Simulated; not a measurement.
## Tc of YbCdCu4 (F-43m) from its phonons

Wanted: λ, ω_log and Tc of YbCdCu4 (F-43m). The cell shown first is a relaxed one, from steps not shown here.

Method: DFT PBEsol, scalar-relativistic, plane waves, PAW; PAW set soft_1.

## 1. The cell after earlier relaxation steps

It takes space group F-43m (No. 216, cubic). The conventional cell has a = 7.075 Å, b = 7.075 Å, c = 7.075 Å, α = 90.00°, β = 90.00°, γ = 90.00°. Yb has 12 Cu at 2.93 Å and 4 Cd at 3.06 Å nearest. Nearest to Cd lie 12 Cu at 2.93 Å and 4 Yb at 3.06 Å. Nearest to Cu lie 6 Cu at 2.49 to 2.51 Å and 3 Cd at 2.93 Å and 3 Yb at 2.93 Å. Farther neighbours are not listed.

## 2. Electron–phonon run: q 2×2×2, k 6×6×6, scattering 8×8×8

The run that gives the couplings also evaluates McMillan's and Allen and Dynes's formulas and, where asked, the Eliashberg equations, over a range of μ*.

input.yaml

```yaml
crystal:
  lattice:
    - [0.0, 3.5377327203, 3.5377327203]
    - [3.5377327203, 0.0, 3.5377327203]
    - [3.5377327203, 3.5377327203, 0.0]
  atoms:
    - { symbol: Yb, position: [0.75, 0.75, 0.75] }
    - { symbol: Cd, position: [0.0, 0.0, 0.0] }
    - { symbol: Cu, position: [0.3743553403, 0.3743553403, 0.3743553403] }
    - { symbol: Cu, position: [0.8769339792, 0.3743553403, 0.3743553403] }
    - { symbol: Cu, position: [0.3743553403, 0.3743553403, 0.8769339792] }
    - { symbol: Cu, position: [0.3743553403, 0.8769339792, 0.3743553403] }
kpoints:
  mp_grid: { grid: [6, 6, 6] }
hamiltonian:
  xc: pbesol
  pseudopotentials: { kind: paw, paw: { folder: soft_1 }, xc_functional: pbe }
scf:
  occupations: { method: methfessel_paxton, width: 0.2 }
output:
  eigenvalues: true
phonons:
  method: dfpt
  qmesh: [2, 2, 2]
  temperatures: { t_max: 1000, t_step: 50 }
  qpath:
    path:
      - [[0.0, 0.0, 0.0], [-0.5, -0.5, 0.0], [-0.375, -0.375, 0.25]]
      - [[-0.375, 0.0, 0.375], [0.0, 0.0, 0.0], [0.0, 0.0, 0.5], [-0.5, -0.25, 0.25], [-0.5, -0.5, 0.0]]
    npoints: 10
  electrical_resistivity:
    mesh: [8, 8, 8]
    temperatures: [20.0, 50.0, 80.0, 100.0, 150.0, 200.0, 273.0, 300.0, 400.0, 500.0, 600.0, 800.0]
  superconductivity: { mesh: [8, 8, 8] }
```

Started as:

```console
dft run input.yaml --threads 8 --pin off --max-ram 20480MiB --backend cpu --events-out ev --progress --plain --runs-dir out
```

Numbers of over 12 decimals in the logs are rounded to 6 here.

The program printed:

```text
Warning: phonons: the dynamical matrix that this run interpolates holds no multipole term above the dipole-dipole one, and a site of this crystal is no centre of inversion, so its interpolated transverse optical and acoustic branches and sound speeds can stay off near Gamma, and the density of states and the thermodynamics with them. What a run solves at a wave vector of phonons.qpoints, Gamma apart, where the deck admits one, is free of this, and under fd what a larger phonons.supercell samples
Engine: dft, aarch64-unknown-linux-gnu
Pseudopotentials: kind: paw
Pseudopotential: Yb, paw, valence charge 24, recommended cutoff 420 eV (normal), soft_1/Yb.paw
Pseudopotential: Cd, paw, valence charge 20, recommended cutoff 420 eV (normal), soft_1/Cd.paw
Pseudopotential: Cu, paw, valence charge 19, recommended cutoff 420 eV (normal), soft_1/Cu.paw
Functional definition: PBEsol
  exchange = pbesol_x
  correlation = pbesol_c
Crystal: 6 atoms, lattice volume = 88.553 Å³
Basis set: ecut = 420 eV, 1759 PW (Γ), exchange–correlation on 72×72×72 points (8 copies of the dense FFT grid, shifted against one another)
Bands: 72, of which v1, the nominal top of the filled ones, is band 60 counted from 1 (59 counted from 0)
Symmetry: 24 space group operations
k-points: 16 of 216 (time reversal used)
Non-local potential: Yb, projectors of the file, l = 0: 3, l = 1: 2, l = 2: 2, l = 3: 3
Non-local potential: Cd, projectors of the file, l = 0: 3, l = 1: 2, l = 2: 2, l = 3: 1
Non-local potential: Cu, projectors of the file, l = 0: 3, l = 1: 2, l = 2: 3, l = 3: 1
PAW form: soft (Blöchl's): semilocal exchange-correlation on the pseudo side does not see the compensation charge
PAW frozen core: Yb, regenerated for the run's functional, and the local potential with it (the file was generated under x = pbe(κ = 0.804, μ = 0.219515), c = pbe(β = 0.066725))
PAW frozen core: Cd, regenerated for the run's functional, and the local potential with it (the file was generated under x = pbe(κ = 0.804, μ = 0.219515), c = pbe(β = 0.066725))
PAW frozen core: Cu, regenerated for the run's functional, and the local potential with it (the file was generated under x = pbe(κ = 0.804, μ = 0.219515), c = pbe(β = 0.066725))
PAW one-centre angular grid: Yb, 590 points (default); XC on 64 Gauss nodes
PAW one-centre angular grid: Cd, 590 points (default); XC on 64 Gauss nodes
PAW one-centre angular grid: Cu, 590 points (default); XC on 64 Gauss nodes
Initial density: superposition of atomic densities (chi_scale 0.1, normalization cell, long waves kept (reshape's long-wave potential 0.00 eV rms))
Initial wavefunctions: pseudopotential atomic-orbital guess
Functional: x = pbesol(κ = 0.804, μ = 0.123457), c = pbesol(β = 0.046)
SCF iter   1: F=—  HF=-48226.704262 eV  |F-HF|=—  |Δ(HF+E_count)|=         —  Δρ=3.83e-1  dr2=9.29e1  ethr=3.10e-3  ⟨swp⟩=5.9  Hψ=4762  notcnv=0  defer=1
preconditioner: auto → Kerker (q_TF=auto, 2.870 Å⁻¹)  [metal: Δε(μ)=0.038 eV  Ē_g=9.501 eV  σ=0.200 eV  W_gap=0.16  n_scr=26 (ndim 8)  ℏωp=34.8 eV  f_vac=0.000  D(μ)=3.21/eV (n_scr^D=26)]
SCF iter   2: F=—  HF=-48219.615117 eV  |F-HF|=—  |Δ(HF+E_count)|=    7.09e0  S|Δr|=    0.00e0  Δρ=1.89e-1  dr2=2.39e1  ethr=3.10e-3  ⟨swp⟩=3.0  Hψ=2467  notcnv=0  defer=91
SCF iter   3: F=—  HF=-48217.656110 eV  |F-HF|=—  |Δ(HF+E_count)|=    1.96e0  S|Δr|=    0.00e0  Δρ=4.77e-2  dr2=1.87e0  ethr=3.10e-3  ⟨swp⟩=2.9  Hψ=1626  notcnv=0  defer=86
SCF iter   4: F=—  HF=-48217.262982 eV  |F-HF|=—  |Δ(HF+E_count)|=   3.93e-1  S|Δr|=    0.00e0  Δρ=3.87e-2  dr2=1.07e0  ethr=1.56e-3  ⟨swp⟩=2.1  Hψ=2217  notcnv=0  defer=86
SCF iter   5: F=—  HF=-48217.166903 eV  |F-HF|=—  |Δ(HF+E_count)|=   9.61e-2  S|Δr|=    0.00e0  Δρ=3.32e-2  dr2=8.15e-1  ethr=8.95e-4  ⟨swp⟩=2.0  Hψ=1615  notcnv=0  defer=86
SCF iter   6: F=—  HF=-48217.202586 eV  |F-HF|=—  |Δ(HF+E_count)|=   3.57e-2  S|Δr|=    0.00e0  Δρ=2.33e-2  dr2=3.13e-1  ethr=6.79e-4  ⟨swp⟩=2.0  Hψ=1552  notcnv=0  defer=87
SCF iter   7: F=—  HF=-48217.185954 eV  |F-HF|=—  |Δ(HF+E_count)|=   1.66e-2  S|Δr|=    0.00e0  Δρ=1.87e-2  dr2=2.31e-1  ethr=2.61e-4  ⟨swp⟩=2.0  Hψ=1627  notcnv=0  defer=87
SCF iter   8: F=—  HF=-48217.180609 eV  |F-HF|=—  |Δ(HF+E_count)|=   5.35e-3  S|Δr|=    0.00e0  Δρ=1.64e-2  dr2=2.00e-1  ethr=1.92e-4  ⟨swp⟩=1.4  Hψ=1093  notcnv=0  defer=87
SCF iter   9: F=—  HF=-48217.166643 eV  |F-HF|=—  |Δ(HF+E_count)|=   1.40e-2  S|Δr|=    0.00e0  Δρ=1.75e-2  dr2=2.44e-1  ethr=1.67e-4  ⟨swp⟩=1.2  Hψ=1090  notcnv=0  defer=87
SCF iter  10: F=—  HF=-48217.159546 eV  |F-HF|=—  |Δ(HF+E_count)|=   7.10e-3  S|Δr|=    0.00e0  Δρ=5.55e-3  dr2=2.48e-2  ethr=1.67e-4  ⟨swp⟩=1.2  Hψ=1320  notcnv=0  defer=86
[...]
SCF 1 converged in 22 iterations: F = -48217.158879 eV  dr2 = 9.47e-13
  greatest PAW one-centre occupation: 1.000 electrons in one spin orbital (limit 2), on the Cd atom at site 1 (counted from 0), in its partial waves of l = 0
Initial density: read from a saved state, or passed on in memory by an earlier SCF of this step, an earlier step, the calling program or the single point that the run made first
[...]
preconditioner: auto → Kerker (q_TF=auto, 2.870 Å⁻¹)  [metal: Δε(μ)=0.053 eV  Ē_g=10.145 eV  σ=0.200 eV  W_gap=0.22  n_scr=26 (ndim 8)  ℏωp=34.8 eV  f_vac=0.000  D(μ)=9.82/eV (n_scr^D=136)]
[...]
SCF 2 converged in 2 iterations: F = -48217.158879 eV  dr2 = 4.36e-13
phonons: the bands overlap, so this run is a metal and interpolates without the dipole-dipole term. If the crystal is really an insulator or semiconductor, its LO-TO splitting is missing
NSCF: frozen V_eff on 16 k-points
NSCF: frozen V_eff on 68 k-points
DFPT response loops at q = (0, 0, 0) (fractional): preconditioner auto → Kerker (q_TF=auto, 2.870 Å⁻¹) (partly filled bands, converged f_vac=0.000); β = 1.00, the filter's whole step (`scf.mixing.beta` (0.50) is not read by the response loops under this deck's `scf.mixing.preconditioner`; to damp them name `kerker` or `kerker_dos`, under which they read `scf.mixing.beta`, and type it under 1.00, their step now; both keys bind the ground state too); Broyden in place of MSR1
NSCF: frozen V_eff on 224 k-points
DFPT response loops at q = (0, 0, -0.5) (fractional): mixed as the last ones told, above
NSCF: frozen V_eff on 224 k-points
DFPT response loops at q = (0, -0.5, -0.5) (fractional): mixed as the last ones told, above
[...]
SCF iter  13: F=—  HF=-48217.158906 eV  |F-HF|=—  |Δ(HF+E_count)|=   2.27e-5  S|Δr|=    0.00e0  Δρ=1.12e-3  dr2=1.00e-3  ethr=9.94e-7  ⟨swp⟩=1.1  Hψ=1068  notcnv=0  defer=86
[...]
sum rule: each row above includes the acoustic sum rule's correction from the zone centre's row sums; it moved no ω² by more than (0.25 cm⁻¹)²
  mesh force constants: q→R imaginary residual 2.62e-17; ASR residual 1.496e-5 → 0.000e0 eV/Å²; symmetrization residual 9.770e-15 eV/Å²
  interpolated dispersion: 62 rows × 18 modes
  density of states and harmonic sums: on the 16×16×16 q-mesh, interpolated from the force constants of a 2×2×2 supercell (no non-analytic term)
  largest difference from the sums on the solved wave vectors: F 9.52e-2 eV, S 1.27e-4 and C_V 3.23e-5 eV/K
  zero-point energy: 0.152589 eV/cell   skipped modes (ω ≤ 0): 3   left out of the sums: 4.07e-5 of the cell's modes: C_V's classical limit lies that fraction below 3 k_B per atom; for a crystal, a wire or a layer, F and S can be off by more, and a phonons.interpolated_qmesh denser along its periods is the remedy for the sampling
--- Electrical resistivity: potentials and phonons of a 2×2×2 supercell ---
  scattering by harmonic phonons alone, with no dipole-dipole term; scattering by other electrons, impurities, surfaces and spin disorder is left out, and so is spin–orbit coupling
  the resistivity is that of a variational response, whose dependence on the energy is improved iteratively
  at the Fermi level of each mesh (of a tensor a third of its trace):
           mesh   spin    states/(eV spin)  plasma energy (eV)         λ      λ_tr    ħω_log (meV)
          8×8×8                     3.0349              1.9294    0.2065    0.2708          14.609
          4×4×4                     6.4695              1.8529    0.3725    0.4124          14.828
  resistivity on the deck's mesh, µΩ·cm:
     T (K)       trace/3  mesh converged            xx            yy            zz    lowest order   relaxation time
     20.00     2.4836e-1              no     2.4836e-1     2.4836e-1     2.4836e-1       4.4612e-1         2.6270e-1
     50.00      4.8230e0              no      4.8230e0      4.8230e0      4.8230e0        6.2649e0          4.8476e0
     80.00      1.3234e1              no      1.3234e1      1.3234e1      1.3234e1        1.5540e1          1.3264e1
    100.00      1.9213e1              no      1.9213e1      1.9213e1      1.9213e1        2.1955e1          1.9248e1
    150.00      3.3405e1              no      3.3405e1      3.3405e1      3.3405e1        3.7320e1          3.3441e1
    200.00      4.6162e1              no      4.6162e1      4.6162e1      4.6162e1        5.1369e1          4.6197e1
    273.00      6.1962e1              no      6.1962e1      6.1962e1      6.1962e1        6.9407e1          6.1965e1
    300.00      6.6884e1              no      6.6884e1      6.6884e1      6.6884e1        7.5307e1          6.6799e1
    400.00      8.0952e1              no      8.0952e1      8.0952e1      8.0952e1        9.3472e1          8.0702e1
    500.00      9.0115e1              no      9.0115e1      9.0115e1      9.0115e1        1.0638e2          8.9558e1
    600.00      9.6326e1              no      9.6326e1      9.6326e1      9.6326e1        1.1499e2          9.5549e1
    800.00      1.0488e2              no      1.0488e2      1.0488e2      1.0488e2        1.2449e2          1.0368e2
  mean free path at 20 K (of a tensor a third of its trace): 1609 nm by what each carries, 1132 by the Fermi surface alone
  mean free path at 50 K (of a tensor a third of its trace): 90.2 nm by what each carries, 58.3 by the Fermi surface alone
  mean free path at 80 K (of a tensor a third of its trace): 32.3 nm by what each carries, 21.2 by the Fermi surface alone
  mean free path at 100 K (of a tensor a third of its trace): 21.9 nm by what each carries, 14.6 by the Fermi surface alone
  mean free path at 150 K (of a tensor a third of its trace): 12.4 nm by what each carries, 8.41 by the Fermi surface alone
  mean free path at 200 K (of a tensor a third of its trace): 8.90 nm by what each carries, 6.09 by the Fermi surface alone
  mean free path at 273 K (of a tensor a third of its trace): 6.70 nm by what each carries, 4.54 by the Fermi surface alone
  mean free path at 300 K (of a tensor a third of its trace): 6.27 nm by what each carries, 4.20 by the Fermi surface alone
  mean free path at 400 K (of a tensor a third of its trace): 5.30 nm by what each carries, 3.47 by the Fermi surface alone
  mean free path at 500 K (of a tensor a third of its trace): 4.75 nm by what each carries, 3.12 by the Fermi surface alone
  mean free path at 600 K (of a tensor a third of its trace): 4.33 nm by what each carries, 2.92 by the Fermi surface alone
  mean free path at 800 K (of a tensor a third of its trace): 3.63 nm by what each carries, 2.68 by the Fermi surface alone
  Hall coefficient in a weak field at 800 K (a third of the trace): -2.809e-10 m³/C (how far it moves between the two finest meshes is not known); by each state's relaxation time: -2.867e-10 m³/C; by a constant relaxation time: -2.188e-10 m³/C
  the resistivity times a path that all electrons share, by the Fermi surface of the deck's mesh alone (a third of the trace): 2.810e-15 Ω·m²
  not converged in the mesh (λ; λ_tr; the resistivity at 20 K by 42.88 %; the resistivity at 50 K by 47.22 %; the resistivity at 80 K by 46.83 %; the resistivity at 100 K by 46.47 %; the resistivity at 150 K by 44.38 %; the resistivity at 200 K by 42.29 %; the resistivity at 273 K by 41.76 %; the resistivity at 300 K by 42.66 %; the resistivity at 400 K by 50.19 %; the resistivity at 500 K by 61.21 %; the resistivity [...]
  vibrations of 8 cells: unjudged by the run; compare a larger repeat
  the changes of the potential over all sites missed a rigid shift's by 0.00 % (the site terms' by 0.01 %)
--- Superconductivity: potentials and phonons of a 2×2×2 supercell ---
           mesh         λ    ħω_log (meV)  μ* declared at (meV)
          8×8×8    0.2065          14.609               16.882
          4×4×4    0.3725          14.828               17.023
  λ by the species' shares of the modes' patterns: Yb 0.0402, Cd 0.0342, Cu 0.1321
  with the Fermi level up to 34.2 meV (the hardest mode) off, states and modes as they are: density of states 2.7127 to 3.0928 /eV of one spin and cell, λ 0.1651 to 0.2429
  transition temperature on the deck's mesh (K), isotropic and anisotropic, restricted to the Fermi surface (FSR) and over the full bandwidth (FBW), and the last with the density of states resolved in a narrower window:
        μ*   McMillan   Allen–Dynes      iso. FSR      iso. FBW    aniso. FSR    aniso. FBW  narrow window
      0.08      0.003         0.003    none_found    none_found    none_found    none_found     none_found
      0.10      0.000         0.000    none_found    none_found    none_found    none_found     none_found
      0.12      0.000         0.000    none_found    none_found    none_found    none_found     none_found
      0.13      0.000         0.000    none_found    none_found    none_found    none_found     none_found
      0.14      0.000         0.000    none_found    none_found    none_found    none_found     none_found
      0.16      0.000         0.000    none_found    none_found    none_found    none_found     none_found
      0.20          -             -    none_found    none_found    none_found    none_found     none_found
  none_found: no transition down to 0.1 K
  isotope coefficients −∂ln Tc/∂ln M under μ* = 0.13, the force constants as they are, of the isotropic transitions restricted to the Fermi surface and over the full bandwidth: Yb - and -, Cd - and -, Cu - and -
  not converged in the mesh (λ, the transition temperature): between neighbouring meshes, the two finest first, λ moves by 80.40 % and the anisotropic transition temperature over the full bandwidth at μ* = 0.13 by (not known); converged means that the two finest part by at most 2.00 % and 5.00 %
  vibrations of 8 cells: unjudged by the run; compare a larger repeat
  the changes of the potential over all sites missed a rigid shift's by 0.00 % (the site terms' by 0.01 %)
[key lines of the parts left out:]
SCF converged after 22 iterations
Free energy (F): -48217.158879 eV
Fermi energy:    16.561848 eV
```

Wall time 9.7 min (8 threads of Arm Neoverse V2, shared host); peak memory 7.4 GiB; 56 min of CPU time.

Numbers from this step:

* volume per atom: 14.76 Å³/atom
* metallic on mesh: yes
* gap on the k-mesh: 0 eV
* zero point energy: 0.1526 eV/cell
* share of imaginary modes in the plain interpolation between solved wavevectors: 0
* highest frequency, solved or plainly interpolated: 275.5 cm⁻¹
* Debye temperature (second moment): 270 K
* resistivity at 300 K: 66.88 μΩ cm
* coupling constant λ: 0.2065
* density of states at the Fermi level: 3.035 states/eV a spin and cell
* log mean phonon energy ħω_log: 14.61 meV
* transport coupling constant λ_tr: 0.2708, 0.2708, 0.2708 (xx, yy, zz)
* Drude plasma energy: 1.929, 1.929, 1.929 eV (xx, yy, zz)
* resistivity times mean free path: 28.1, 28.1, 28.1 × 10⁻¹⁶ Ω m² (xx, yy, zz)
* second-moment phonon energy ħω₂: 16.88 meV

An empty cell: under 1 mK by a formula, or no transition down to the floor of the Eliashberg search. Transition temperatures:

| μ* | McMillan Tc (K) | Allen–Dynes Tc (K) |
| --- | --- | --- |
| 0.08 | 0.0029 | 0.00292 |
| 0.1 | - | - |
| 0.12 | - | - |
| 0.13 | - | - |
| 0.14 | - | - |
| 0.16 | - | - |
| 0.2 | - | - |

[end of part 1 of 2]

[Logs are printed without paths, hosts, clocks, repeated set-up lines and the standing remarks that a program may print on its own settings, such as how far it seeks lower states.]

[Hosts, paths, dates, database ids (printed as entryN), source tags and the programs' standing remarks are cut or masked in the printed files.]
